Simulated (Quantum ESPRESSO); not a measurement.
# GaN: band edges, effective masses and transport, part 5 of 6

Aim: where do the bands of GaN have their extrema, how heavy are electrons and holes, and what Seebeck coefficient follows?

Quantum ESPRESSO 7.5; DFT LDA, scalar-relativistic, plane waves, PseudoDojo stringent norm-conserving pseudopotentials.

So far, gap on the ground-state mesh (eV): step 2 (a first look on a coarse mesh) 0.243; step 3 (relaxation) 0.618. The relaxed cell has a = 4.182 Å (conventional setting).

**7. Search between mesh points**

An extremum need not lie on a mesh point. Small steps around each candidate give slope and curvature, and a Newton step moves towards the true extremum.

Contents of bands.in:

```
 &control
  verbosity = 'high'
    calculation='bands',
    prefix='x',
    outdir='./tmp',
    pseudo_dir='./pseudo',
 /
 &system
  nbnd = 21
    ibrav=0,
    nat=2,
    ntyp=2,
    ecutwfc=114.0,
    occupations='smearing',
    smearing='gaussian',
    degauss=0.002,
 /
 &electrons
  diago_full_acc = .true.
  diago_thr_init = 1.0d-9
    conv_thr=1.0d-12,
    mixing_beta=0.7,
    electron_maxstep=100,
 /
ATOMIC_SPECIES
 Ga     69.7230  Ga.upf
 N      14.0070  N.upf
CELL_PARAMETERS angstrom
     0.000000000    2.090833171    2.090833171
     2.090833171    0.000000000    2.090833171
     2.090833171    2.090833171    0.000000000
ATOMIC_POSITIONS crystal
 Ga     0.000000000   0.000000000   0.000000000
 N      0.500000000   0.500000000   0.500000000
K_POINTS crystal
 19
   0.000000000  0.181818182 -0.181818182 1
   0.000000000  0.201500577 -0.162135786 1
   0.019682396  0.181818182 -0.162135786 1
   0.019682396  0.201500577 -0.181818182 1
   0.013917555  0.195735737 -0.153983071 1
  -0.013917555  0.195735737 -0.181818182 1
   0.013917555  0.209653293 -0.167900626 1
  -0.013917555  0.181818182 -0.167900626 1
   0.027835111  0.195735737 -0.167900626 1
   0.000000000  0.167900626 -0.167900626 1
   0.000000000  0.162135786 -0.201500577 1
  -0.019682396  0.181818182 -0.201500577 1
  -0.019682396  0.162135786 -0.181818182 1
  -0.013917555  0.167900626 -0.209653293 1
   0.013917555  0.167900626 -0.181818182 1
  -0.013917555  0.153983071 -0.195735737 1
   0.013917555  0.181818182 -0.195735737 1
  -0.027835111  0.167900626 -0.195735737 1
   0.000000000  0.195735737 -0.195735737 1
```

Launch:

```bash
$ OMP_NUM_THREADS=1 mpirun -n 4 pw.x -nk 4 -in bands.in > bands.out
```

Output:

```text
[banner, memory and clock lines left out]
Program PWSCF v.7.5

     Atomic positions and unit cell read from directory:
     ./tmp/x.save/

     Message from routine setup:
     using ibrav=0 with symmetry is DISCOURAGED, use correct ibrav instead

     G-vector sticks info

     bravais-lattice index     =            0
     lattice parameter (alat)  =       5.5877  a.u.
     unit-cell volume          =     123.3629 (a.u.)^3
     number of atoms/cell      =            2
     number of atomic types    =            2
     number of electrons       =        26.00
     number of Kohn-Sham states=           21
     kinetic-energy cutoff     =     114.0000  Ry
     charge density cutoff     =     456.0000  Ry
     Exchange-correlation= SLA  PW   NOGX NOGC
                           (   1   4   0   0   0   0   0)

     celldm(1)=   5.587702  celldm(2)=   0.000000  celldm(3)=   0.000000
     celldm(4)=   0.000000  celldm(5)=   0.000000  celldm(6)=   0.000000

     crystal axes: (cart. coord. in units of alat)
               a(1) = (   0.000000   0.707107   0.707107 )
               a(2) = (   0.707107   0.000000   0.707107 )
               a(3) = (   0.707107   0.707107   0.000000 )

     reciprocal axes: (cart. coord. in units 2 pi/alat)
               b(1) = ( -0.707107  0.707107  0.707107 )
               b(2) = (  0.707107 -0.707107  0.707107 )
               b(3) = (  0.707107  0.707107 -0.707107 )

     PseudoPot. # 1 for Ga read from file:
     ./pseudo/Ga.upf
     Pseudo is Norm-conserving + core correction, Zval = 21.0
     Using radial grid of 1858 points,  6 beta functions with:
                l(1) =   0
                l(2) =   0
                l(3) =   1
                l(4) =   1
                l(5) =   2
                l(6) =   2

     PseudoPot. # 2 for N  read from file:
     ./pseudo/N.upf
     Pseudo is Norm-conserving + core correction, Zval =  5.0
     Using radial grid of 1058 points,  4 beta functions with:
                l(1) =   0
                l(2) =   0
                l(3) =   1
                l(4) =   1

     atomic species   valence    mass     pseudopotential
     Ga               21.00    69.72300     Ga( 1.00)
     N                 5.00    14.00700     N ( 1.00)

     48 Sym. Ops., with inversion, found

   Cartesian axes

     site n.     atom                  positions (alat units)
         1        Ga     tau(   1) = (   0.0000000   0.0000000   0.0000000  )
         2        N      tau(   2) = (   0.7071068   0.7071068   0.7071068  )

   Crystallographic axes

     site n.     atom                  positions (cryst. coord.)
         1        Ga     tau(   1) = (  0.0000000  0.0000000  0.0000000  )
         2        N      tau(   2) = (  0.5000000  0.5000000  0.5000000  )

     number of k points=    19  Gaussian smearing, width (Ry)=  0.0020
                       cart. coord. in units 2pi/alat
        k(    1) = (  -0.0000000  -0.2571297   0.2571297), wk =   0.1052632
        k(    2) = (   0.0278351  -0.2571297   0.2571297), wk =   0.1052632
        k(    3) = (  -0.0000000  -0.2292946   0.2571297), wk =   0.1052632
        k(    4) = (  -0.0000000  -0.2571297   0.2849648), wk =   0.1052632
        k(    5) = (   0.0196824  -0.2374473   0.2571297), wk =   0.1052632
        k(    6) = (   0.0196824  -0.2768121   0.2571297), wk =   0.1052632
        [...]

                       cryst. coord.
        k(    1) = (   0.0000000   0.1818182  -0.1818182), wk =   0.1052632
        k(    2) = (   0.0000000   0.2015006  -0.1621358), wk =   0.1052632
        k(    3) = (   0.0196824   0.1818182  -0.1621358), wk =   0.1052632
        k(    4) = (   0.0196824   0.2015006  -0.1818182), wk =   0.1052632
        k(    5) = (   0.0139176   0.1957357  -0.1539831), wk =   0.1052632
        k(    6) = (  -0.0139176   0.1957357  -0.1818182), wk =   0.1052632
        [...]

     Dense  grid:    20179 G-vectors     FFT dimensions: (  40,  40,  40)

     Dynamical RAM for                 wfc:       0.81 MB

     Dynamical RAM for     wfc (w. buffer):       0.81 MB

     Dynamical RAM for           str. fact:       0.62 MB

     Dynamical RAM for           local pot:       0.00 MB

     Dynamical RAM for          nlocal pot:       1.01 MB

     Dynamical RAM for                qrad:       3.43 MB

     Dynamical RAM for          rho,v,vnew:       2.39 MB

     Dynamical RAM for           G-vectors:       1.31 MB

     Dynamical RAM for          h,s,v(r/c):       0.08 MB

     Dynamical RAM for          <psi|beta>:       0.01 MB

     Dynamical RAM for                 psi:       1.63 MB

     Dynamical RAM for                hpsi:       1.63 MB

     Dynamical RAM for      wfcinit/wfcrot:       1.64 MB

     The potential is recalculated from file :
     ./tmp/x.save/charge-density

     Starting wfcs are   17 randomized atomic wfcs +    4 random wfcs

     Band Structure Calculation
     Davidson diagonalization with overlap

     Computing kpt #:     1  of     5 on this pool

     Computing kpt #:     2  of     5 on this pool

     Computing kpt #:     3  of     5 on this pool

     Computing kpt #:     4  of     5 on this pool

     Computing kpt #:     5  of     5 on this pool

     ethr =  1.00E-09,  avg # of iterations = 16.7

     End of band structure calculation

          k =-0.0000-0.2571 0.2571 (  2543 PWs)   bands (ev):

  -126.0651 -77.2949 -77.2935 -77.2928  -0.0139   1.6466   1.6627   1.6734
     1.8161   2.0554  11.0114  13.4595  15.9177  22.2923  24.6676  25.9146
    26.7003  32.6199  34.4081  36.4647  41.0184

          k = 0.0278-0.2571 0.2571 (  2545 PWs)   bands (ev):

  -126.0651 -77.2949 -77.2935 -77.2928  -0.0037   1.6427   1.6605   1.6768
     1.8188   2.0525  10.9436  13.5334  15.9152  22.2592  24.6630  25.9580
    26.6743  32.6787  34.2875  36.4738  41.1261

          k =-0.0000-0.2293 0.2571 (  2541 PWs)   bands (ev):

  -126.0651 -77.2947 -77.2934 -77.2927  -0.1478   1.6551   1.6731   1.6767
     1.8080   2.0160  11.2518  13.6539  15.8945  22.0884  24.9694  25.9780
    26.9411  32.3057  34.2962  36.1925  40.7822

          k =-0.0000-0.2571 0.2850 (  2539 PWs)   bands (ev):

  -126.0651 -77.2950 -77.2936 -77.2928   0.1166   1.6391   1.6594   1.6726
     1.8263   2.1042  10.7866  13.2584  15.8801  22.4966  24.2779  25.8613
    26.6103  32.7288  34.8015  36.7522  41.2604

     [... levels at further points cut ...]
          k =-0.0000-0.2768 0.2768 (  2533 PWs)   bands (ev):

  -126.0651 -77.2951 -77.2937 -77.2928   0.1689   1.6354   1.6523   1.6740
     1.8292   2.1256  10.6935  13.1727  15.8946  22.5768  24.1828  25.8536
    26.4996  32.9279  34.7807  36.8221  41.3560

     XML data file, pseudopotentials, collected wavefunctions
```

It took 2.3 s on 4 MPI ranks of Arm Neoverse V1, shared host; peak memory 0.09 GiB.

**8. Search between mesh points**

Contents of bands.in:

```
 &control
  verbosity = 'high'
    calculation='bands',
    prefix='x',
    outdir='./tmp',
    pseudo_dir='./pseudo',
 /
 &system
  nbnd = 21
    ibrav=0,
    nat=2,
    ntyp=2,
    ecutwfc=114.0,
    occupations='smearing',
    smearing='gaussian',
    degauss=0.002,
 /
 &electrons
  diago_full_acc = .true.
  diago_thr_init = 1.0d-9
    conv_thr=1.0d-12,
    mixing_beta=0.7,
    electron_maxstep=100,
 /
ATOMIC_SPECIES
 Ga     69.7230  Ga.upf
 N      14.0070  N.upf
CELL_PARAMETERS angstrom
     0.000000000    2.090833171    2.090833171
     2.090833171    0.000000000    2.090833171
     2.090833171    2.090833171    0.000000000
ATOMIC_POSITIONS crystal
 Ga     0.000000000   0.000000000   0.000000000
 N      0.500000000   0.500000000   0.500000000
K_POINTS crystal
 19
   0.000000000  0.176725573 -0.176725573 1
   0.000000000  0.183286372 -0.170164775 1
   0.006560799  0.176725573 -0.170164775 1
   0.006560799  0.183286372 -0.176725573 1
   0.004639185  0.181364759 -0.167447203 1
  -0.004639185  0.181364759 -0.176725573 1
   0.004639185  0.186003944 -0.172086388 1
  -0.004639185  0.176725573 -0.172086388 1
   0.009278370  0.181364759 -0.172086388 1
   0.000000000  0.172086388 -0.172086388 1
   0.000000000  0.170164775 -0.183286372 1
  -0.006560799  0.176725573 -0.183286372 1
  -0.006560799  0.170164775 -0.176725573 1
  -0.004639185  0.172086388 -0.186003944 1
   0.004639185  0.172086388 -0.176725573 1
  -0.004639185  0.167447203 -0.181364759 1
   0.004639185  0.176725573 -0.181364759 1
  -0.009278370  0.172086388 -0.181364759 1
   0.000000000  0.181364759 -0.181364759 1
```

Output:

```text
[banner, memory and clock lines left out]
Program PWSCF v.7.5

     Atomic positions and unit cell read from directory:
     ./tmp/x.save/

     Message from routine setup:
     using ibrav=0 with symmetry is DISCOURAGED, use correct ibrav instead

     G-vector sticks info

     bravais-lattice index     =            0
     lattice parameter (alat)  =       5.5877  a.u.
     unit-cell volume          =     123.3629 (a.u.)^3
     number of atoms/cell      =            2
     number of atomic types    =            2
     number of electrons       =        26.00
[...]
26.7864  32.5199  34.2639  36.3141  40.9073

          k =-0.0000-0.2406 0.2499 (  2541 PWs)   bands (ev):

[...]
26.8581  32.4330  34.2114  36.2144  40.8161

          k = 0.0000-0.2499 0.2592 (  2543 PWs)   bands (ev):

[...]
26.7380  32.5687  34.3772  36.4147  40.9747

     [... levels at further points cut ...]
          k = 0.0000-0.2565 0.2565 (  2543 PWs)   bands (ev):

  -126.0651 -77.2948 -77.2935 -77.2928  -0.0201   1.6470   1.6631   1.6734
     1.8157   2.0534  11.0221  13.4686  15.9180  22.2828  24.6838  25.9173
    26.7079  32.6103  34.3964  36.4515  41.0074

     XML data file, pseudopotentials, collected wavefunctions
```

Elapsed: 2.3 s, on 4 MPI ranks; peak memory 0.09 GiB.

[end of part 5 of 6]

[Launcher and loader lines and one remark on files are left out of these logs.]

[Logs are printed without paths, hosts, clocks, repeated set-up lines and the standing remarks that a program may print on its own settings, such as how far it seeks lower states.]

[Hosts, paths, dates, database ids (printed as entryN), source tags and the programs' standing remarks are cut or masked in the printed files.]
